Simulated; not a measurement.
GaS (layers cut from the bulk crystal), computed twice by G0W0.

The cell holds 4 atoms: 2 S and 2 Ga. Its edges and angles: a = 3.592 Å, b = 3.592 Å, c = 32.500 Å, α = 90.0°, β = 90.0°, γ = 120.0°. It derives from GaS. Vacuum lies along c.

```xyz
4
Lattice="3.5917 0.0000 0.0000 -1.7958 3.1105 0.0000 0.0000 0.0000 32.5000" Properties=species:S:1:pos:R:3
S     1.7958    1.0368   13.9325
Ga    0.0000    2.0737   15.0250
Ga    0.0000    2.0737   17.4750
S     1.7958    1.0368   18.5675
```

The structure was relaxed with PBE-D3(BJ). The runs that relaxed it are not among those shown.

The first (start PBE, 6×6×1 mesh, 291 empty bands, screening to 50 eV, PAW set soft_1 files; 4 threads of Arm Neoverse V2, shared host) gave, on its mesh: starting gap 2.54 eV, G0W0 gap 3.79 eV, mean of 1 + 4πα/V (set by the cell height) 2.01, 2 min.

The second gave: starting gap 2.54 eV, G0W0 gap 3.72 eV, mean of 1 + 4πα/V (set by the cell height) 2.01, 33 s.

**Question.** What was changed in the input? Choose among start, files, mesh, bands and cutoff, frequency model or another key.

Changed: empty bands from 291 to 122 and screening cutoff (eV) from 50.0 to 28. The starting gap stayed, which rules out the functional and points to the GW step. Other changes could give like numbers; this is the one that was made.

Limits: not at the basis limit; coarse mesh for a sheet; no spin-orbit coupling.

[Paths, hosts, dates, memory and timing lines, banners, echoed tables and standing remarks are left out of the program output.]

[Logs are printed without paths, hosts, clocks, repeated set-up lines and the standing remarks that a program may print on its own settings, such as how far it seeks lower states.]

[Runs of the session that timed out or met a known fault of the program may be left out.]

[Cells called generated may have been cut or substituted from an entry of the Crystallography Open Database or the Materials Project.]

[Hosts, paths, dates, database ids (printed as entryN), source tags and the programs' standing remarks are cut or masked in the printed files.]
